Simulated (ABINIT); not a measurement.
# MoSe2 (P6_3/mmc): changed settings of a GW run in ABINIT

Aim: change inputs of a GW run on MoSe2 (P6_3/mmc) and see what moves.

Method: PBE and many-body steps on it, plane waves, in ABINIT 10.8.3.

The database entry behind the starting cell has ideal inner coordinates that were not refined, so it need not match the best structure at ambient conditions.

## 1. Set-up

Symmetry: P6_3/mmc, No. 194, hexagonal system. Conventional cell: a = 3.288 Å, b = 3.288 Å, c = 12.900 Å, α = 90.00°, β = 90.00°, γ = 120.00°. Nearest to Mo lie 6 Se at 2.49 Å. Nearest to Se lie 3 Mo at 2.49 Å. Farther neighbours and most contacts between anions are not listed.

The cell and positions come from the Crystallography Open Database and are kept as given unless a step says otherwise.

## 2. Screening, 3×3×1 mesh, 136 bands, screening to 108.8 eV

This step: ABINIT 10.8.3; RPA screening on PBE, plane waves, norm-conserving pseudopotentials.

The RPA dielectric matrix is built and inverted for each q.

The input, run.abi:

```
acell 3*1.0 Angstrom
rprim 
  3.287999999975 0.000000000006 0.000000000000
  -1.643999999993 2.847491527619 0.000000000000
  0.000000000000 0.000000000000 12.900000000000
ntypat 2
znucl 42 34
natom 6
typat 1 1 2 2 2 2
xred 
  0.333333333333 0.666666666667 0.250000000000
  0.666666666667 0.333333333333 0.750000000000
  0.333333333333 0.666666666667 0.625000000000
  0.666666666667 0.333333333333 0.125000000000
  0.333333333333 0.666666666667 0.875000000000
  0.666666666667 0.333333333333 0.375000000000
pp_dirpath "pseudos"
pseudos "Mo.upf, Se.upf"
ecut 48
ngkpt 3 3 1
nshiftk 1
shiftk 0 0 0
kptopt 1
chksymbreak 0
istwfk *1
occopt 1
irdwfk 1
optdriver 3
nband 136
ecuteps 4
inclvkb 2
awtr 1
symchi 1
indata_prefix "in"
outdata_prefix "out"
tmpdata_prefix "tmp"
```

On the command line:

```bash
$ OMP_NUM_THREADS=1 mpirun -n 8 abinit run.abi > log
```

Log:

```text
.Version 10.8.3 of ABINIT. v10.8.2 released Aug 2026.

 Symmetries : space group P6_3/m m c (#194); Bravais hP (primitive hexag.)
[... echo of the input left out ...]
== DATASET  1 ==================================================================
-   mpi_nproc: 8, omp_nthreads: 1 (-1 if OMP is not activated)

--- !DatasetInfo
iteration_state: {dtset: 1, }
dimensions: {natom: 6, nkpt: 3, mband: 136, nsppol: 1, nspinor: 1, nspden: 1, mpw: 12966, }
cutoff_energies: {ecut:  48.0, pawecutdg:  -1.0, }
electrons: {nelect:   1.24000000E+02, charge:   0.00000000E+00, occopt:   1.00000000E+00, tsmear:   1.00000000E-02, }

 SCREENING: Calculation of the susceptibility and dielectric matrices

 Based on a program developped by R.W. Godby, V. Olevano, G. Onida, and L. Reining.
 Incorporated in ABINIT by V. Olevano, G.-M. Rignanese, and M. Torrent.
.Using double precision arithmetic ; gwpc =  8

[... cell and pseudopotentials left out ...]
--------------------------------------------------------------------------------

 ==== K-mesh for the wavefunctions ====
 Number of points in the irreducible wedge :     3
[... list of points left out ...]
 Together with 24 symmetry operations and time-reversal symmetry
 yields     9 points in the full Brillouin Zone.

 ==== Q-mesh for the screening function ====
 Number of points in the irreducible wedge :     3
[... list of points left out ...]
 Together with 24 symmetry operations and time-reversal symmetry
 yields     9 points in the full Brillouin Zone.

 setmesh: FFT mesh size selected  =    24x   24x  100
          total number of points  =        57600

 vcoul_init : cutoff-mode = AUXILIARY_FUNCTION
 q-points for optical limit:   1
     1)      0.000010    0.000020    0.000030

- screening: taking advantage of time-reversal symmetry
- Maximum band index for partially occupied states nbvw = 62
- Remaining bands to be divided among processors   nbcw = 74
- Number of bands treated by each node ~9

 Number of electrons calculated from density =  124.0000; Expected =  124.0000
 average of density, n =  0.152139
 r_s =    1.1620
 omega_plasma =   37.6250 [eV]

 calculating chi0 at frequencies [eV] :
  1    0.000000E+00    0.000000E+00
  2    0.000000E+00    3.762497E+01

--------------------------------------------------------------------------------
  q-point number  1        q = ( 0.000000, 0.000000, 0.000000) [r.l.u.]
--------------------------------------------------------------------------------
[... chi0 elements left out ...]
 For q-point:  0.000010 0.000020 0.000030
  dielectric constant =  18.6537
  dielectric constant without local fields =  21.0024

  Average fulfillment of the sum rule on Im[epsilon] for q-point    1 :     33.64  [%]
[... wings left out ...]
  q-point number  2        q = ( 0.333333, 0.000000, 0.000000) [r.l.u.]
--------------------------------------------------------------------------------
[... chi0 elements left out ...]
  Average fulfillment of the sum rule on Im[epsilon] for q-point    2 :     31.30  [%]

 [... 1 further q-points ...]
```

It took 39 s on 8 MPI ranks of Intel Xeon 6975P-C (Granite Rapids), shared host; peak memory 3.3 GiB.

Numbers from this step:

| Item | Value |
| --- | --- |
| ε∞ with local fields, on this mesh, along the program's q direction | 18.65 |
| the same without local fields | 21.00 |
| plasma frequency | 37.62 eV |
| plane waves in the screening matrix | 303 |

Local fields lower ε∞ by 11 %. On a Γ-centred mesh this coarse the value itself is usually too large, while a short band sum pulls it down.

## 3. Base

The self-energy is evaluated for the states that the input lists, and the levels follow from it, in one-shot runs by the linearised quasiparticle equation.

This step: G0W0 on PBE, plane waves, norm-conserving pseudopotentials.

Edit run.abi of step 2 so:

```diff
@@ -27,8 +27,17 @@
 irdwfk 1
-optdriver 3
+optdriver 4
 nband 136
+gwcalctyp 0
+ecutsigx 48
+symsigma 1
+nkptgw 2
+kptgw 
+  0.0000000000 0.0000000000 0.0000000000
+  0.3333333333 0.3333333333 0.0000000000
+bdgw 
+  61 64
+  61 64
 ecuteps 4
-inclvkb 2
-awtr 1
-symchi 1
+irdscr 1
+ppmodel 1
 indata_prefix "in"
```

Log:

```text
.Version 10.8.3 of ABINIT. v10.8.2 released Aug 2026.

 Symmetries : space group P6_3/m m c (#194); Bravais hP (primitive hexag.)
[... echo of the input left out ...]
== DATASET  1 ==================================================================
-   mpi_nproc: 8, omp_nthreads: 1 (-1 if OMP is not activated)

--- !DatasetInfo
iteration_state: {dtset: 1, }
dimensions: {natom: 6, nkpt: 3, mband: 136, nsppol: 1, nspinor: 1, nspden: 1, mpw: 12966, }
cutoff_energies: {ecut:  48.0, pawecutdg:  -1.0, }
electrons: {nelect:   1.24000000E+02, charge:   0.00000000E+00, occopt:   1.00000000E+00, tsmear:   1.00000000E-02, }

 SIGMA: Calculation of the GW corrections

 Based on a program developped by R.W. Godby, V. Olevano, G. Onida, and L. Reining.
 Incorporated in ABINIT by V. Olevano, G.-M. Rignanese, and M. Torrent.
.Using double precision arithmetic ; gwpc =  8

[... cell and pseudopotentials left out ...]
--------------------------------------------------------------------------------

 ==== K-mesh for the wavefunctions ====
 Number of points in the irreducible wedge :     3
[... list of points left out ...]
 Together with 24 symmetry operations and time-reversal symmetry
 yields     9 points in the full Brillouin Zone.

 ==== Q-mesh for screening function ====
 Number of points in the irreducible wedge :     3
[... list of points left out ...]
 Together with 24 symmetry operations and time-reversal symmetry
 yields     9 points in the full Brillouin Zone.

 vcoul_init : cutoff-mode = AUXILIARY_FUNCTION
 q-points for optical limit:   1
     1)      0.000010    0.000020    0.000030
 setmesh: FFT mesh size selected  =    36x   36x  160
          total number of points  =       207360

 Number of electrons calculated from density =  124.0000; Expected =  124.0000
 average of density, n =  0.152139
 r_s =    1.1620
 omega_plasma =   37.6250 [eV]

 === KS Band Gaps ===
  >>>> For spin  1
   Minimum direct gap =   1.3759 [eV], located at k-point      :   0.3333  0.3333  0.0000
   Fundamental gap    =   0.8933 [eV], Top of valence bands at :   0.0000  0.0000  0.0000
                                       Bottom of conduction at :   0.3333  0.3333  0.0000
 SIGMA fundamental parameters:
 PLASMON POLE MODEL  1
 number of plane-waves for SigmaX                12965
 number of plane-waves for SigmaC and W            303
 number of plane-waves for wavefunctions         12965
 number of bands                                   136
 number of independent spin polarizations            1
 number of spinorial components                      1
 number of k-points in IBZ                           3
 number of q-points in IBZ                           3
 number of symmetry operations                      24
 number of k-points in BZ                            9
 number of q-points in BZ                            9
 number of frequencies for dSigma/dE                 9
 frequency step for dSigma/dE [eV]                0.25
 number of omega for Sigma on real axis              0
 max omega for Sigma on real axis  [eV]           0.00
 zcut for avoiding poles [eV]                     0.10

 EPSILON^-1 parameters (SCR file):
 dimension of the eps^-1 matrix on file            303
 dimension of the eps^-1 matrix used               303
 number of plane-waves for wavefunctions         12965
 number of bands                                   136
 number of q-points in IBZ                           3
 number of frequencies                               2
 number of real frequencies                          1
 number of imag frequencies                          1

 matrix elements of self-energy operator (all in [eV])

 Perturbative Calculation

--- !SelfEnergy_ee
iteration_state: {dtset: 1, }
kpoint     : [   0.000,    0.000,    0.000, ]
spin       : 1
KS_gap     :    2.414
QP_gap     :    2.903
Delta_QP_KS:    0.489
data: !SigmaeeData |
     Band     E0 <VxcDFT>   SigX SigC(E0)      Z dSigC/dE  Sig(E)    E-E0       E
       61   8.363 -14.845 -17.268   2.600   0.802  -0.247 -14.703   0.141   8.505
       62   9.239 -16.940 -17.760   1.544   0.787  -0.270 -16.370   0.569   9.808
       63  11.653 -16.438 -11.846  -3.264   0.796  -0.255 -15.380   1.058  12.711
       64  11.653 -16.438 -11.846  -3.264   0.796  -0.255 -15.380   1.058  12.711

--- !SelfEnergy_ee
iteration_state: {dtset: 1, }
kpoint     : [   0.333,    0.333,    0.000, ]
spin       : 1
KS_gap     :    1.376
QP_gap     :    1.965
Delta_QP_KS:    0.590
data: !SigmaeeData |
     Band     E0 <VxcDFT>   SigX SigC(E0)      Z dSigC/dE  Sig(E)    E-E0       E
       61   8.583 -16.294 -17.494   1.839   0.786  -0.273 -15.791   0.502   9.085
       62   8.756 -16.800 -17.932   1.851   0.785  -0.274 -16.235   0.564   9.320
       63  10.132 -17.558 -12.754  -3.329   0.782  -0.279 -16.405   1.154  11.286
       64  10.132 -17.558 -12.754  -3.329   0.782  -0.279 -16.405   1.154  11.286

== END DATASET(S) ==============================================================
================================================================================

 -outvars: echo values of variables after computation  --------
           etotal      0.0000000000E+00
            nband         136
             nkpt           3
          spgroup         194
 [... the other variables as echoed above ...]

 Calculation completed.
```

Elapsed: 7.7 s, on 8 MPI ranks; peak memory 2.3 GiB.

This step gave:

- G0W0 gap on the points computed: 1.478 eV
- starting gap on the mesh: 0.8933 eV
- k of the valence top: 0, 0, 0
- k of the conduction bottom: 0.3333, 0.3333, 0
- Z at the valence top: 0.787
- Z at the conduction bottom: 0.782
- least direct G0W0 gap on the computed points: 1.966 eV

The gap on the mesh goes from 0.89 eV to 1.48 eV, a correction of +0.58 eV.

## 4. Scissors in G

Edit run.abi of step 3 so:

```diff
@@ -42,2 +42,3 @@
 ppmodel 1
+mbpt_sciss 1.0 eV
 indata_prefix "in"
```

Log:

```text
.Version 10.8.3 of ABINIT. v10.8.2 released Aug 2026.

 Symmetries : space group P6_3/m m c (#194); Bravais hP (primitive hexag.)
[... echo of the input left out ...]
== DATASET  1 ==================================================================
-   mpi_nproc: 8, omp_nthreads: 1 (-1 if OMP is not activated)

--- !DatasetInfo
iteration_state: {dtset: 1, }
dimensions: {natom: 6, nkpt: 3, mband: 136, nsppol: 1, nspinor: 1, nspden: 1, mpw: 12966, }
cutoff_energies: {ecut:  48.0, pawecutdg:  -1.0, }
electrons: {nelect:   1.24000000E+02, charge:   0.00000000E+00, occopt:   1.00000000E+00, tsmear:   1.00000000E-02, }

 SIGMA: Calculation of the GW corrections

 Based on a program developped by R.W. Godby, V. Olevano, G. Onida, and L. Reining.
 Incorporated in ABINIT by V. Olevano, G.-M. Rignanese, and M. Torrent.
.Using double precision arithmetic ; gwpc =  8

[... cell and pseudopotentials left out ...]
--------------------------------------------------------------------------------

 ==== K-mesh for the wavefunctions ====
 Number of points in the irreducible wedge :     3
[... list of points left out ...]
 Together with 24 symmetry operations and time-reversal symmetry
 yields     9 points in the full Brillouin Zone.

 ==== Q-mesh for screening function ====
 Number of points in the irreducible wedge :     3
[... list of points left out ...]
 Together with 24 symmetry operations and time-reversal symmetry
 yields     9 points in the full Brillouin Zone.

 vcoul_init : cutoff-mode = AUXILIARY_FUNCTION
 q-points for optical limit:   1
     1)      0.000010    0.000020    0.000030
 setmesh: FFT mesh size selected  =    36x   36x  160
          total number of points  =       207360

 Number of electrons calculated from density =  124.0000; Expected =  124.0000
[...]
max omega for Sigma on real axis  [eV]           0.00
 zcut for avoiding poles [eV]                     0.10
 scissor energy [eV]                              1.00

 EPSILON^-1 parameters (SCR file):
 dimension of the eps^-1 matrix on file            303
 dimension of the eps^-1 matrix used               303
 number of plane-waves for wavefunctions         12965
 number of bands                                   136
 number of q-points in IBZ                           3
 number of frequencies                               2
 number of real frequencies                          1
 number of imag frequencies                          1

 matrix elements of self-energy operator (all in [eV])

 Perturbative Calculation

--- !SelfEnergy_ee
iteration_state: {dtset: 1, }
kpoint     : [   0.000,    0.000,    0.000, ]
spin       : 1
KS_gap     :    2.414
QP_gap     :    2.990
Delta_QP_KS:    0.575
data: !SigmaeeData |
     Band     E0 <VxcDFT>   SigX SigC(E0)      Z dSigC/dE  Sig(E)    E-E0       E
       61   8.363 -14.845 -17.268   2.656   0.804  -0.244 -14.658   0.187   8.550
       62   9.239 -16.940 -17.760   1.634   0.791  -0.264 -16.296   0.643   9.882
       63  11.653 -16.438 -11.846  -3.319   0.799  -0.252 -15.220   1.218  12.871
[...]
--- !SelfEnergy_ee
iteration_state: {dtset: 1, }
kpoint     : [   0.333,    0.333,    0.000, ]
spin       : 1
KS_gap     :    1.376
QP_gap     :    2.064
Delta_QP_KS:    0.688
data: !SigmaeeData |
     Band     E0 <VxcDFT>   SigX SigC(E0)      Z dSigC/dE  Sig(E)    E-E0       E
[...]
63  10.132 -17.558 -12.754  -3.395   0.784  -0.275 -16.237   1.322  11.454
       64  10.132 -17.558 -12.754  -3.395   0.784  -0.275 -16.237   1.322  11.454

== END DATASET(S) ==============================================================
================================================================================

 -outvars: echo values of variables after computation  --------
           etotal      0.0000000000E+00
            nband         136
             nkpt           3
          spgroup         194
 [... the other variables as echoed above ...]

 Calculation completed.
```

It took 7.8 s on 8 MPI ranks; peak memory 2.3 GiB.

Numbers from this step:

| Item | Value |
| --- | --- |
| G0W0 gap on the points computed | 1.572 eV |
| starting gap on the mesh | 0.8933 eV |
| k of the valence top | 0, 0, 0 |
| k of the conduction bottom | 0.3333, 0.3333, 0 |
| Z at the valence top | 0.791 |
| Z at the conduction bottom | 0.784 |
| least direct G0W0 gap on the computed points | 2.064 eV |

## 5. Broadening of the poles

Edit run.abi of step 4 so:

```diff
@@ -42,3 +42,3 @@
 ppmodel 1
-mbpt_sciss 1.0 eV
+zcut 0.01 eV
 indata_prefix "in"
```

Log:

```text
.Version 10.8.3 of ABINIT. v10.8.2 released Aug 2026.

 Symmetries : space group P6_3/m m c (#194); Bravais hP (primitive hexag.)
[... echo of the input left out ...]
== DATASET  1 ==================================================================
-   mpi_nproc: 8, omp_nthreads: 1 (-1 if OMP is not activated)

--- !DatasetInfo
iteration_state: {dtset: 1, }
dimensions: {natom: 6, nkpt: 3, mband: 136, nsppol: 1, nspinor: 1, nspden: 1, mpw: 12966, }
cutoff_energies: {ecut:  48.0, pawecutdg:  -1.0, }
[...]
Band     E0 <VxcDFT>   SigX SigC(E0)      Z dSigC/dE  Sig(E)    E-E0       E
[...]
63  10.132 -17.558 -12.754  -3.329   0.782  -0.279 -16.404   1.154  11.286
       64  10.132 -17.558 -12.754  -3.329   0.782  -0.279 -16.404   1.154  11.286

== END DATASET(S) ==============================================================
================================================================================

 -outvars: echo values of variables after computation  --------
           etotal      0.0000000000E+00
            nband         136
             nkpt           3
          spgroup         194
 [... the other variables as echoed above ...]

 Calculation completed.
```

Run time: 7.7 s. Hardware: 8 MPI ranks; peak memory 2.3 GiB; 60 s of CPU time.

This step gave:

```yaml
g0w0_gap_on_the_points_computed: 1.478 eV
starting_gap_on_the_mesh: 0.8933 eV
k_of_the_valence_top: 0, 0, 0
k_of_the_conduction_bottom: 0.3333, 0.3333, 0
least_direct_g0w0_gap_on_the_computed_points: 1.966 eV
```

Against G0W0 in ABINIT (3×3×1 mesh, 136 bands, screening to 108.8 eV, Godby-Needs plasmon pole), the gap moves by +0.000 eV.

(Part 1 of 2 ends here.)

[Paths, hosts, dates, memory and timing lines, banners, echoed tables and standing remarks are left out of the program output.]

[Logs are printed without paths, hosts, clocks, repeated set-up lines and the standing remarks that a program may print on its own settings, such as how far it seeks lower states.]

[Runs of the session that timed out or met a known fault of the program may be left out.]

[Hosts, paths, dates, database ids (printed as entryN), source tags and the programs' standing remarks are cut or masked in the printed files.]

[G0W0 gaps are taken among the corrected bands and points alone; a level outside them can change the order at an edge.]

[Where the unnamed code stands beside ABINIT at settings called matched, ABINIT's density can come from a denser mesh and the files from another edition; pairs whose starting gaps differed by over 0.03 eV were left out, so agreement reads better than it is.]
